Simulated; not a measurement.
**Phonons of HfTc (Pm-3m) against volume**

Aim: how the phonons of HfTc (Pm-3m) shift with volume, and the thermal expansion that follows.

Program: an electronic-structure code. Level of theory: DFT PBEsol, scalar-relativistic, plane waves, PAW; PAW set dft+soft_1. Results are calculated unless marked as measured.

### Step 1. The starting structure

The structure is cubic, space group Pm-3m (No. 221). The conventional cell has a = 3.227 Å, b = 3.227 Å, c = 3.227 Å, α = 90.00°, β = 90.00°, γ = 90.00°. Nearest to Hf lie 8 Tc at 2.79 Å. Nearest to Tc lie 8 Hf at 2.79 Å. Farther neighbours are not listed.

### Step 2. Phonons on a q mesh

The cell comes from relaxations at this level that are not shown. Stability and thermal properties need the whole zone. Linear response on a 4×4×4 q mesh gives force constants as far as a supercell of that size would.

Contents of input.yaml:

```yaml
crystal:
  lattice:
    - [3.2267722513, 0.0, 0.0]
    - [0.0, 3.2267722513, 0.0]
    - [0.0, 0.0, 3.2267722513]
  atoms:
    - { symbol: Hf, position: [0.0, 0.0, 0.0] }
    - { symbol: Tc, position: [0.5, 0.5, 0.5] }
kpoints:
  mp_grid: { grid: [16, 16, 16] }
hamiltonian:
  xc: pbesol
  pseudopotentials: { kind: paw, paw: { Hf: "soft_1/Hf.paw" }, xc_functional: pbe }
scf:
  occupations: { method: methfessel_paxton, width: 0.2 }
output:
  eigenvalues: true
phonons:
  method: dfpt
  qmesh: [4, 4, 4]
  temperatures: { t_max: 1000, t_step: 50 }
  qpath:
    path:
      - [[0.0, 0.0, 0.0], [0.0, 0.5, 0.0], [0.5, 0.5, 0.0], [0.0, 0.0, 0.0], [0.5, 0.5, 0.5], [0.0, 0.5, 0.0]]
      - [[0.5, 0.5, 0.5], [0.5, 0.5, 0.0]]
    npoints: 10
```

On the command line:

```console
> dft run input.yaml --threads 4 --pin off --max-ram 10240MiB --backend cpu --events-out ev --progress --plain --runs-dir out
```

Numbers of over 12 decimals in the logs are rounded to 6 here.

What it wrote:

```text
Engine: dft, aarch64-unknown-linux-gnu
Pseudopotentials: kind: paw
Pseudopotential: Hf, paw, valence charge 26, recommended cutoff 420 eV (normal), soft_1/Hf.paw
Pseudopotential: Tc, paw, valence charge 15, recommended cutoff 500 eV (normal), Tc.paw
Functional definition: PBEsol
  exchange = pbesol_x
  correlation = pbesol_c
Crystal: 2 atoms, lattice volume = 33.597 Å³
Basis set: ecut = 500 eV, 847 PW (Γ), exchange–correlation on 48×48×48 points (8 copies of the dense FFT grid, shifted against one another)
Bands: 25, of which v1, the nominal top of the filled ones, is band 21 counted from 1 (20 counted from 0)
Symmetry: 48 space group operations
k-points: 165 of 4096
Non-local potential: Hf, projectors of the file, l = 0: 3, l = 1: 2, l = 2: 2, l = 3: 3
Non-local potential: Tc, projectors of the file, l = 0: 3, l = 1: 3, l = 2: 2, l = 3: 2
PAW form: soft (Blöchl's): semilocal exchange-correlation on the pseudo side does not see the compensation charge
PAW frozen core: Hf, regenerated for the run's functional, and the local potential with it (the file was generated under x = pbe(κ = 0.804, μ = 0.219515), c = pbe(β = 0.066725))
PAW frozen core: Tc, regenerated for the run's functional, and the local potential with it (the file was generated under x = pbe(κ = 0.804, μ = 0.219515), c = pbe(β = 0.066725))
PAW one-centre angular grid: Hf, 590 points (default); XC on 64 Gauss nodes
PAW one-centre angular grid: Tc, 590 points (default); XC on 64 Gauss nodes
Initial density: superposition of atomic densities (chi_scale 0.1, normalization cell, long waves kept (reshape's long-wave potential 0.00 eV rms))
Initial wavefunctions: pseudopotential atomic-orbital guess
Functional: x = pbesol(κ = 0.804, μ = 0.123457), c = pbesol(β = 0.046)
SCF iter   1: F=—  HF=-20938.024478 eV  |F-HF|=—  |Δ(HF+E_count)|=         —  Δρ=9.27e-2  dr2=3.78e0  ethr=3.10e-3  ⟨swp⟩=4.4  Hψ=14616  notcnv=0
preconditioner: auto → Kerker (q_TF=auto, 2.820 Å⁻¹)  [metal: Δε(μ)=0.019 eV  Ē_g=19.032 eV  σ=0.200 eV  W_gap=0.08  n_scr=18 (ndim 8)  ℏωp=39.0 eV  f_vac=0.000  D(μ)=1.26/eV (n_scr^D=6)]
SCF iter   2: F=—  HF=-20937.511495 eV  |F-HF|=—  |Δ(HF+E_count)|=   5.13e-1  S|Δr|=    0.00e0  Δρ=4.59e-2  dr2=8.38e-1  ethr=3.10e-3  ⟨swp⟩=2.0  Hψ=6109  notcnv=0  defer=2
SCF iter   3: F=—  HF=-20937.375932 eV  |F-HF|=—  |Δ(HF+E_count)|=   1.36e-1  S|Δr|=    0.00e0  Δρ=5.93e-3  dr2=6.32e-3  ethr=2.04e-3  ⟨swp⟩=2.0  Hψ=5725  notcnv=0  defer=2
SCF iter   4: F=—  HF=-20937.371879 eV  |F-HF|=—  |Δ(HF+E_count)|=   4.05e-3  S|Δr|=    0.00e0  Δρ=4.04e-3  dr2=4.11e-3  ethr=1.54e-5  ⟨swp⟩=2.0  Hψ=8030  notcnv=0  defer=2
SCF iter   5: F=—  HF=-20937.370297 eV  |F-HF|=—  |Δ(HF+E_count)|=   1.58e-3  S|Δr|=    0.00e0  Δρ=1.95e-3  dr2=8.95e-4  ethr=1.00e-5  ⟨swp⟩=2.0  Hψ=5450  notcnv=0  defer=2
SCF iter   6: F=—  HF=-20937.369873 eV  |F-HF|=—  |Δ(HF+E_count)|=   4.24e-4  S|Δr|=    0.00e0  Δρ=4.07e-4  dr2=4.82e-5  ethr=2.18e-6  ⟨swp⟩=2.0  Hψ=6516  notcnv=0  defer=2
SCF iter   7: F=—  HF=-20937.369838 eV  |F-HF|=—  |Δ(HF+E_count)|=   3.50e-5  S|Δr|=    0.00e0  Δρ=1.05e-4  dr2=3.08e-6  ethr=1.18e-7  ⟨swp⟩=2.0  Hψ=7276  notcnv=0  defer=2
SCF iter   8: F=—  HF=-20937.369834 eV  |F-HF|=—  |Δ(HF+E_count)|=   3.73e-6  S|Δr|=    0.00e0  Δρ=1.65e-5  dr2=8.22e-8  ethr=7.51e-9  ⟨swp⟩=2.0  Hψ=7371  notcnv=0  defer=4
SCF iter   9: F=—  HF=-20937.369834 eV  |F-HF|=—  |Δ(HF+E_count)|=   1.33e-8  S|Δr|=    0.00e0  Δρ=3.13e-6  dr2=3.81e-9  ethr=2.01e-10  ⟨swp⟩=2.0  Hψ=6241  notcnv=0  defer=4
SCF iter  10: F=—  HF=-20937.369834 eV  |F-HF|=—  |Δ(HF+E_count)|=  6.69e-10  S|Δr|=    0.00e0  Δρ=4.97e-7  dr2=7.72e-11  ethr=9.29e-12  ⟨swp⟩=2.3  Hψ=7394  notcnv=0  defer=4
SCF iter  11: F=-20937.369834 eV  HF=-20937.369834 eV  |F-HF|=7.28e-12  |Δ(HF+E_count)|=  5.09e-11  S|Δr|=    0.00e0  Δρ=6.43e-8  dr2=1.27e-12  ethr=1.00e-12  ⟨swp⟩=6.4  Hψ=21471  notcnv=0
SCF 1 converged in 11 iterations: F = -20937.369834 eV  dr2 = 1.27e-12
  greatest PAW one-centre occupation: 0.998 electrons in one spin orbital (limit 2), on the Hf atom at site 0 (counted from 0), in its partial waves of l = 0
phonons: the bands overlap, so this run is a metal and interpolates without the dipole-dipole term. If the crystal is really an insulator or semiconductor, its LO-TO splitting is missing
NSCF: frozen V_eff on 165 k-points
NSCF: frozen V_eff on 405 k-points
DFPT response loops at q = (0, 0, 0) (fractional): preconditioner auto → Kerker (q_TF=auto, 2.820 Å⁻¹) (partly filled bands, converged f_vac=0.000); β = 1.00, the filter's whole step (`scf.mixing.beta` (0.50) is not read by the response loops under this deck's `scf.mixing.preconditioner`; to damp them name `kerker` or `kerker_dos`, under which they read `scf.mixing.beta`, and type it under 1.00, their step now; both keys bind the ground state too); Broyden in place of MSR1
NSCF: frozen V_eff on 2592 k-points
DFPT response loops at q = (0, 0, 0.25) (fractional): mixed as the last ones told, above
NSCF: frozen V_eff on 1458 k-points
DFPT response loops at q = (0, 0, -0.5) (fractional): mixed as the last ones told, above
NSCF: frozen V_eff on 4608 k-points
DFPT response loops at q = (0, 0.25, 0.25) (fractional): mixed as the last ones told, above
NSCF: frozen V_eff on 2592 k-points
DFPT response loops at q = (0, 0.25, -0.5) (fractional): mixed as the last ones told, above
NSCF: frozen V_eff on 1458 k-points
DFPT response loops at q = (0, -0.5, -0.5) (fractional): mixed as the last ones told, above
NSCF: frozen V_eff on 4352 k-points
DFPT response loops at q = (0.25, 0.25, 0.25) (fractional): mixed as the last ones told, above
NSCF: frozen V_eff on 4608 k-points
DFPT response loops at q = (0.25, 0.25, -0.5) (fractional): mixed as the last ones told, above
NSCF: frozen V_eff on 2592 k-points
DFPT response loops at q = (0.25, -0.5, -0.5) (fractional): mixed as the last ones told, above
NSCF: frozen V_eff on 810 k-points
DFPT response loops at q = (-0.5, -0.5, -0.5) (fractional): mixed as the last ones told, above
SCF converged after 11 iterations
Stability not checked: this state was not tested for a lower state beside it, because cold or Methfessel-Paxton smearing, or corrected tetrahedra, fill the levels in a way that the test cannot read (fill_not_monotonic; see scf.lower_state_search)
Free energy (F): -20937.369834 eV
Harris-Foulkes:  -20937.369834 eV  (|F-HF|=7.28e-12)
Internal energy: -20937.372752 eV  (E = F + TS)
E sigma→0 (E₀):  -20937.370564 eV
Entropy (-TS):   0.002918 eV (1.459 meV/atom)
Fermi energy:    21.009854 eV
Step filling:    the computed levels leave a gap of 0.0037 eV = 0.0 smearing widths at the electron count; against every level under it full and every level over it empty, smearing changes F+E_penalty+E_count by +0.658 meV and its σ→0 estimate by -0.071 meV
--- Per-component energies (eV) ---
  E_band       = 29.762960
  E_kinetic    = 1038.059642
  E_local      = -7235.372452  (includes V_loc(G=0)·N_el)
  E_nonlocal   = 354.269006
  E_hartree    = 3305.097488
  E_xc         = -504.392434
  E_vxc        = -551.118944  (∫ρ·V_xc dr)
  E_paw        = -10796.778007  (= ΣΔE_a)
  E_vpaw       = -186.269303  (= ΣTr[D̂ρ^β])
  E_aug_tail   = 0.000079  (compensation charges beyond the density's cutoff)
  E_ewald      = -7099.733977
  E_core_change = 1.477901  (= ΣΔE_core)
  E_smearing   = 0.002918  (= −TS)
  E_closure    = 0.000000  (closes the sum)
  Σ components = -20937.369834   (vs F -20937.369834, Δ=0.00e0)
--- Band table (eV; the first three rows and the last of 165) ---
  k-point 0: bands = [... 17 lower, 16.9198, 20.7584, 20.7584, 20.7584, 24.4454, 24.4454, 27.9337, 27.9337]
  k-point 1: bands = [... 17 lower, 16.9899, 20.7471, 20.7471, 20.7874, 24.3255, 24.4845, 27.4808, 27.4808]
  k-point 2: bands = [... 17 lower, 17.1907, 20.7174, 20.7174, 20.8722, 23.9862, 24.5902, 26.6276, 26.6276]
  k-point 164: bands = [... 17 lower, 19.2061, 20.1387, 20.1387, 20.1387, 22.9078, 22.9078, 28.2635, 28.2635]
--- Phonons (Γ-DFPT): 2 representative perturbations + reference (Σ response iterations 6) ---
  ASR residual: 2.851e-5 → 0.000e0 eV/Å²; symmetrization residual: 5.295e-7 eV/Å²
  ASR residual per site (eV/Å²): 2.85e-5 1.99e-5
  Γ frequencies (cm⁻¹): 0.00 0.00 0.00 193.11 193.11 193.11
--- Phonons (arbitrary-q DFPT): 10 irreducible q on the 4×4×4 mesh ---
  q = [0.0000, 0.0000, 0.0000] (star 1, of the zone-centre solve; hermiticity 1.22e-7, symmetrization 1.90e-11): -0.00 0.00 0.00 193.11 193.11 193.11
  q = [0.0000, 0.0000, 0.2500] (star 6, 4 solved perturbations in 4032 linear systems a pass and spin channel, the states on 1296 of 4096 k-point pairs; hermiticity 2.13e-6, symmetrization 6.24e-12): 53.85 53.85 121.15 172.26 172.26 199.35
  q = [0.0000, 0.0000, -0.5000] (star 3, 4 solved perturbations in 2268 linear systems a pass and spin channel, the states on 729 of 4096 k-point pairs; hermiticity 1.70e-8, symmetrization 9.61e-9): 90.10 90.10 139.17 139.17 179.29 205.25
  q = [0.0000, 0.2500, 0.2500] (star 12, 4 solved perturbations in 7056 linear systems a pass and spin channel, the states on 2304 of 4096 k-point pairs; hermiticity 8.25e-7, symmetrization 1.80e-13): 79.04 98.16 141.92 172.14 181.06 199.95
  q = [0.0000, 0.2500, -0.5000] (star 12, 6 solved perturbations on 1296 of 4096 k-point pairs; hermiticity 6.48e-7, symmetrization 2.57e-8): 102.08 124.69 147.65 165.69 191.94 204.55
  q = [0.0000, -0.5000, -0.5000] (star 3, 4 solved perturbations in 2268 linear systems a pass and spin channel, the states on 729 of 4096 k-point pairs; hermiticity 8.27e-7, symmetrization 2.34e-11): 111.22 136.43 136.43 199.82 204.15 204.15
  q = [0.2500, 0.2500, 0.2500] (star 8, 2 solved perturbations on 2176 of 4096 k-point pairs; hermiticity 4.79e-7, symmetrization 1.41e-12): 108.34 108.34 142.44 180.05 183.59 183.59
  q = [0.2500, 0.2500, -0.5000] (star 12, 4 solved perturbations in 7056 linear systems a pass and spin channel, the states on 2304 of 4096 k-point pairs; hermiticity 3.17e-7, symmetrization 1.55e-7): 129.06 130.24 146.91 164.20 191.82 196.34
  q = [0.2500, -0.5000, -0.5000] (star 6, 4 solved perturbations in 4032 linear systems a pass and spin channel, the states on 1296 of 4096 k-point pairs; hermiticity 7.16e-7, symmetrization 2.13e-8): 134.08 143.02 143.02 179.54 191.98 191.98
  q = [-0.5000, -0.5000, -0.5000] (star 1, 2 solved perturbations on 405 of 4096 k-point pairs; hermiticity 2.33e-10, symmetrization 1.17e-10): 159.84 159.84 159.84 165.46 165.46 165.46
  sum rule: each row above includes the acoustic sum rule's correction from the zone centre's row sums; it moved no ω² by more than (0.24 cm⁻¹)²
  mesh force constants: q→R imaginary residual 1.52e-18; ASR residual 2.851e-5 → 0.000e0 eV/Å²; symmetrization residual 1.243e-14 eV/Å²
  interpolated dispersion: 62 rows × 6 modes
  density of states and harmonic sums: on the 20×20×20 q-mesh, interpolated from the force constants of a 4×4×4 supercell (no non-analytic term)
  largest difference from the sums on the solved wave vectors: F 1.20e-2 eV, S 1.60e-5 and C_V 4.01e-6 eV/K
  zero-point energy: 0.056329 eV/cell   skipped modes (ω ≤ 0): 3   left out of the sums: 6.25e-5 of the cell's modes: C_V's classical limit lies that fraction below 3 k_B per atom; for a crystal, a wire or a layer, F and S can be off by more, and a phonons.interpolated_qmesh denser along its periods is the remedy for the sampling
```

It took 20 min on 4 threads of Arm Neoverse V1, shared host; peak memory 5.6 GiB.

Reading the cycles: dr2 is the Hartree energy of the density residual (eV), the measure of convergence; HF is the Harris–Foulkes estimate of the energy, which meets the free energy F at convergence.

Numbers from this step:

* volume per atom: 16.80 Å³
* gap on the k-mesh: 0 eV
* sum-rule residual before enforcement: 2.85e-5 eV/Å²
* lowest frequency on the path: 0 cm⁻¹
* point group: m-3m
* highest frequency on the path or at a solved wavevector: 205.4 cm⁻¹
* mean frequency: 151.4 cm⁻¹
* Debye temperature (second moment): 291 K
* logarithmic mean frequency: 144.7 cm⁻¹
* highest optical mode at the zone centre (no LO-TO term): 193.1 cm⁻¹
* lowest optical zone-centre mode: 193.1 cm⁻¹
* lowest mode on the q mesh (acoustic modes at Γ apart): 53.85 cm⁻¹
* zero-point energy per atom: 28.16 meV
* heat capacity at 300 K: 23.81 J/(mol atoms K)
* vibrational entropy at 300 K: 34.64 J/(mol atoms K)

Frequencies (cm⁻¹) solved at each irreducible wavevector; negative means imaginary. Frequencies by wavevector, by row:

```
q in reciprocal lattice units  star  mode 1  mode 2  mode 3  mode 4  mode 5  mode 6
                        0 0 0     1       0       0       0   193.1   193.1   193.1
                     0 0 0.25     6    53.9    53.9   121.2   172.3   172.3   199.3
                     0 0 -0.5     3    90.1    90.1   139.2   139.2   179.3   205.2
                  0 0.25 0.25    12      79    98.2   141.9   172.1   181.1   199.9
                  0 0.25 -0.5    12   102.1   124.7   147.7   165.7   191.9   204.6
                  0 -0.5 -0.5     3   111.2   136.4   136.4   199.8   204.2   204.2
               0.25 0.25 0.25     8   108.3   108.3   142.4   180.1   183.6   183.6
               0.25 0.25 -0.5    12   129.1   130.2   146.9   164.2   191.8   196.3
               0.25 -0.5 -0.5     6   134.1     143     143   179.5     192     192
               -0.5 -0.5 -0.5     1   159.8   159.8   159.8   165.5   165.5   165.5
```

Symmetry leaves 10 wavevectors to solve. The lowest mode among them, the acoustic zeros apart, lies at q = (0, 0, 0.25) and is real, 53.9 cm⁻¹.

### Step 3. Relaxing at another volume, volume ratio 0.97

The volume is scaled by 0.97 and held; symmetry leaves nothing to relax, so this is a single point. The modes can then be followed against volume.

input.yaml, the sections that differ from step 2:

```yaml
crystal:
  lattice:
    - [3.1941763636, 0.0, 0.0]
    - [0.0, 3.1941763636, 0.0]
    - [0.0, 0.0, 3.1941763636]
  atoms:
    - { symbol: Hf, position: [0.0, 0.0, 0.0] }
    - { symbol: Tc, position: [0.5, 0.5, 0.5] }
output:
  forces: true
  stress: true
  eigenvalues: true
  write_density: true
  write_potential: true
  elf: true
  volumetric_format: npy
# kpoints, hamiltonian, scf: as in step 2
# phonons: removed
```

What it wrote:

```text
[...]
Crystal: 2 atoms, lattice volume = 32.589 Å³
Basis set: ecut = 500 eV, 799 PW (Γ), exchange–correlation on 48×48×48 points (8 copies of the dense FFT grid, shifted against one another)
Bands: 25, of which v1, the nominal top of the filled ones, is band 21 counted from 1 (20 counted from 0)
Symmetry: 48 space group operations
[...]
k-points: 165 of 4096
[...]
--- Band table (eV; the first three rows and the last of 165) ---
  k-point 0: bands = [... 17 lower, 17.4629, 21.4674, 21.4674, 21.4674, 25.2708, 25.2708, 28.8994, 28.8994]
  k-point 1: bands = [... 17 lower, 17.5375, 21.4560, 21.4560, 21.4977, 25.1438, 25.3126, 28.4261, 28.4261]
  k-point 2: bands = [... 17 lower, 17.7512, 21.4262, 21.4262, 21.5863, 24.7851, 25.4267, 27.5380, 27.5380]
  k-point 164: bands = [... 17 lower, 19.9139, 20.8390, 20.8390, 20.8390, 23.7205, 23.7205, 29.2266, 29.2266]
[key lines of the parts left out:]
SCF converged after 8 iterations
Free energy (F): -20937.349710 eV
Fermi energy:    21.762826 eV
P = ⅓ Tr σ = 6.5653 GPa (65.653 kbar)
```

Wall time 3.4 s (4 threads); peak memory 0.45 GiB; 13 s of CPU time.

This step gave:

* pressure: 6.565 GPa
* volume per atom: 16.29 Å³

Valence density in the ac plane at fractional y = 0.000, with atoms of Hf within 0.2 Å of it. It is the smooth field of the valence electrons, not physical close to the nuclei.

Ten steps, logarithmic in the rise over the least value, from '_' (0 e/Å³) to '@' (60 e/Å³):
```
@@%%##==::______________::==##%%
####++--..______________..--++##
++==--::..______________..::--==
::::....__________________....::
..______________________________
________________________________
________________________________
________________________________
________________________________
________________________________
..______________________________
::::....__________________....::
++==--::..______________..::--==
####++--..______________..--++##
@@%%##==::______________::==##%%
@@@@##++::..__________..::++##@@
```
Columns run along a (3.2 Å), rows up along c (3.2 Å). Atoms in or near the plane, at fractional coordinates: Hf at (0.00, 0.00).

Electrostatic potential energy in the ac plane at fractional y = 0.000, with atoms of Hf within 0.2 Å of it. With pseudopotentials it is smooth inside the atoms' cores, unlike the true potential.

Ten even steps from '_' (-12 eV) to '@' (24 eV):
```
==--____::++%%@@@@@@%%++::____--
..______--**%%@@@@@@%%**--______
______::++##%%@@@@@@%%##++::____
..::--++##%%@@@@@@@@@@%%##++--::
++++**##%%@@@@@@@@@@@@@@%%##**++
##%%%%%%@@@@@@@@@@@@@@@@@@%%%%%%
%%@@@@@@@@@@@@@@@@@@@@@@@@@@@@@@
@@@@@@@@@@@@@@@@@@@@@@@@@@@@@@@@
%%@@@@@@@@@@@@@@@@@@@@@@@@@@@@@@
##%%%%%%@@@@@@@@@@@@@@@@@@%%%%%%
++++**##%%@@@@@@@@@@@@@@%%##**++
..::--++##%%@@@@@@@@@@%%##++--::
______::++##%%@@@@@@%%##++::____
..______--**%%@@@@@@%%**--______
==--____::++%%@@@@@@%%++::____--
++==..__..++##%%@@%%##++..__..==
```
Columns run along a (3.2 Å; values clipped at the 3rd and 97th percentile), rows up along c (3.2 Å). Atoms in or near the plane, at fractional coordinates: Hf at (0.00, 0.00).

ELF in the ac plane at fractional y = 0.000, with atoms of Hf within 0.2 Å of it. It is the smooth field of the valence electrons, not physical close to the nuclei.

Ten even steps from '_' (0.10) to '@' (0.86):
```
@@@@@@%%==..__......__..==%%@@@@
@@@@@@##--____..::..____--##@@@@
%%%%##==..__..------..__..==##%%
++==--..__..::======::..__..--==
....____..::--======--::..____..
______..::--==========--::..____
__....--==================--....
....::--==================--::..
__....--==================--....
______..::--==========--::..____
....____..::--======--::..____..
++==--..__..::======::..__..--==
%%%%##==..__..------..__..==##%%
@@@@@@##--____..::..____--##@@@@
@@@@@@%%==..__......__..==%%@@@@
@@@@@@%%++..____..____..++%%@@@@
```
Columns run along a (3.2 Å), rows up along c (3.2 Å). Atoms in or near the plane, at fractional coordinates: Hf at (0.00, 0.00).

[end of part 1 of 2]

[Logs are printed without paths, hosts, clocks, repeated set-up lines and the standing remarks that a program may print on its own settings, such as how far it seeks lower states.]

[Hosts, paths, dates, database ids (printed as entryN), source tags and the programs' standing remarks are cut or masked in the printed files.]
